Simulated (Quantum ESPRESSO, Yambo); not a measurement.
An input for Yambo 5.3.0 (SiC (P6_3mc)):

```
HF_and_locXC
gw0
dyson
ppa
em1d
rim_cut
RandQpts= 1000000
RandGvec= 1 RL
EXXRLvcs= 74 Ry
VXCRLvcs= 296 Ry
Chimod= "HARTREE"
% BndsRnXp
 1 | 154 |
%
NGsBlkXp= 7 Ry
% LongDrXp
 1 | 1 | 1 |
%
% GbndRnge
 1 | 154 |
%
DysSolver= "n"
ExtendOut
PPAPntXp= 27.21138 eV
% QPkrange
 1 | 7 | 15 | 32 |
%
GfnQPdb= "E < ./gw3_fix/ndb.QP"
```

```sh
OMP_NUM_THREADS=1 mpirun -n 4 yambo -F gw4.in -J gw4,gw1_W -C gw4 > gw4.log
```

The stored states that it reads are on a 6×6×1 mesh. Symmetry: P6_3mc, No. 186, hexagonal system. Conventional cell: a = 3.077 Å, b = 3.077 Å, c = 15.098 Å, α = 90.00°, β = 90.00°, γ = 120.00°. Nearest to Si lie 4 C at 1.88 to 1.89 Å. Si has 4 C at 1.89 Å nearest. Nearest to C lie 4 Si at 1.88 to 1.89 Å. Nearest to C lie 4 Si at 1.89 Å. Farther neighbours are not listed.

Question: Estimate wall time and host memory on 4 MPI ranks of Arm Neoverse V1, shared host.

It took 12 min; on shared hardware allow 5.8 min to 23 min. Peak host memory was 2.6 GiB.

The screening grows as filled bands × empty bands × pairs of k points, times the square of the screening basis for the matrix.

[Paths, hosts, dates, memory and timing lines, banners, echoed tables and standing remarks are left out of the program output.]

[Logs are printed without paths, hosts, clocks, repeated set-up lines and the standing remarks that a program may print on its own settings, such as how far it seeks lower states.]

[Runs of the session that timed out or met a known fault of the program may be left out.]

[Hosts, paths, dates, database ids (printed as entryN), source tags and the programs' standing remarks are cut or masked in the printed files.]

[This study's Quantum ESPRESSO runs used version 7.5.]
